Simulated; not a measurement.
Two G0W0 runs on P (layers cut from the bulk crystal).

The cell holds 4 atoms: 4 P. Its edges and angles: a = 4.439 Å, b = 3.297 Å, c = 27.400 Å, α = 90.0°, β = 90.0°, γ = 90.0°. It derives from P. Vacuum lies along c.

```
P
1.0
     4.43906    0.00000    0.00000
     0.00000    3.29706    0.00000
     0.00000    0.00000   27.40000
P
4
Cartesian
  1.8534 1.3135 12.6391
  0.3662 2.9620 12.6391
  4.0729 2.9620 14.7609
  2.5857 1.3135 14.7609
```

The structure was relaxed with PBE-D3(BJ). The runs that relaxed it are not among those shown. PAW set soft_2, made with PBE.

The first (start PBE, 6×8×1 mesh, 651 empty bands, screening to 80 eV; 1 × NVIDIA H100 80GB HBM3 (shared by 6 runs) with 2 threads of AMD EPYC 7R13 (Zen 3), shared host) gave, on its mesh: starting gap 0.74 eV, G0W0 gap 1.51 eV, mean of 1 + 4πα/V (set by the cell height) 3.49, 47 s.

Q: The second changes empty bands from 651 to 1197 and screening cutoff (eV) from 80.0 to 120.0. What does it give?

It gave: starting gap 0.74 eV, G0W0 gap 1.55 eV, mean of 1 + 4πα/V (set by the cell height) 3.47, 1.8 min. The G0W0 gap moves by +0.04 eV, +0.00 eV from the start and +0.04 eV from the correction. Σc changes by −0.13 eV at the valence top and −0.09 eV at the conduction bottom, and Σx − Vxc between them by +0.00 eV.

Limits: not at the basis limit; coarse mesh for a sheet.

[Paths, hosts, dates, memory and timing lines, banners, echoed tables and standing remarks are left out of the program output.]

[Logs are printed without paths, hosts, clocks, repeated set-up lines and the standing remarks that a program may print on its own settings, such as how far it seeks lower states.]

[Runs of the session that timed out or met a known fault of the program may be left out.]

[Cells called generated may have been cut or substituted from an entry of the Crystallography Open Database or the Materials Project.]

[Hosts, paths, dates, database ids (printed as entryN), source tags and the programs' standing remarks are cut or masked in the printed files.]
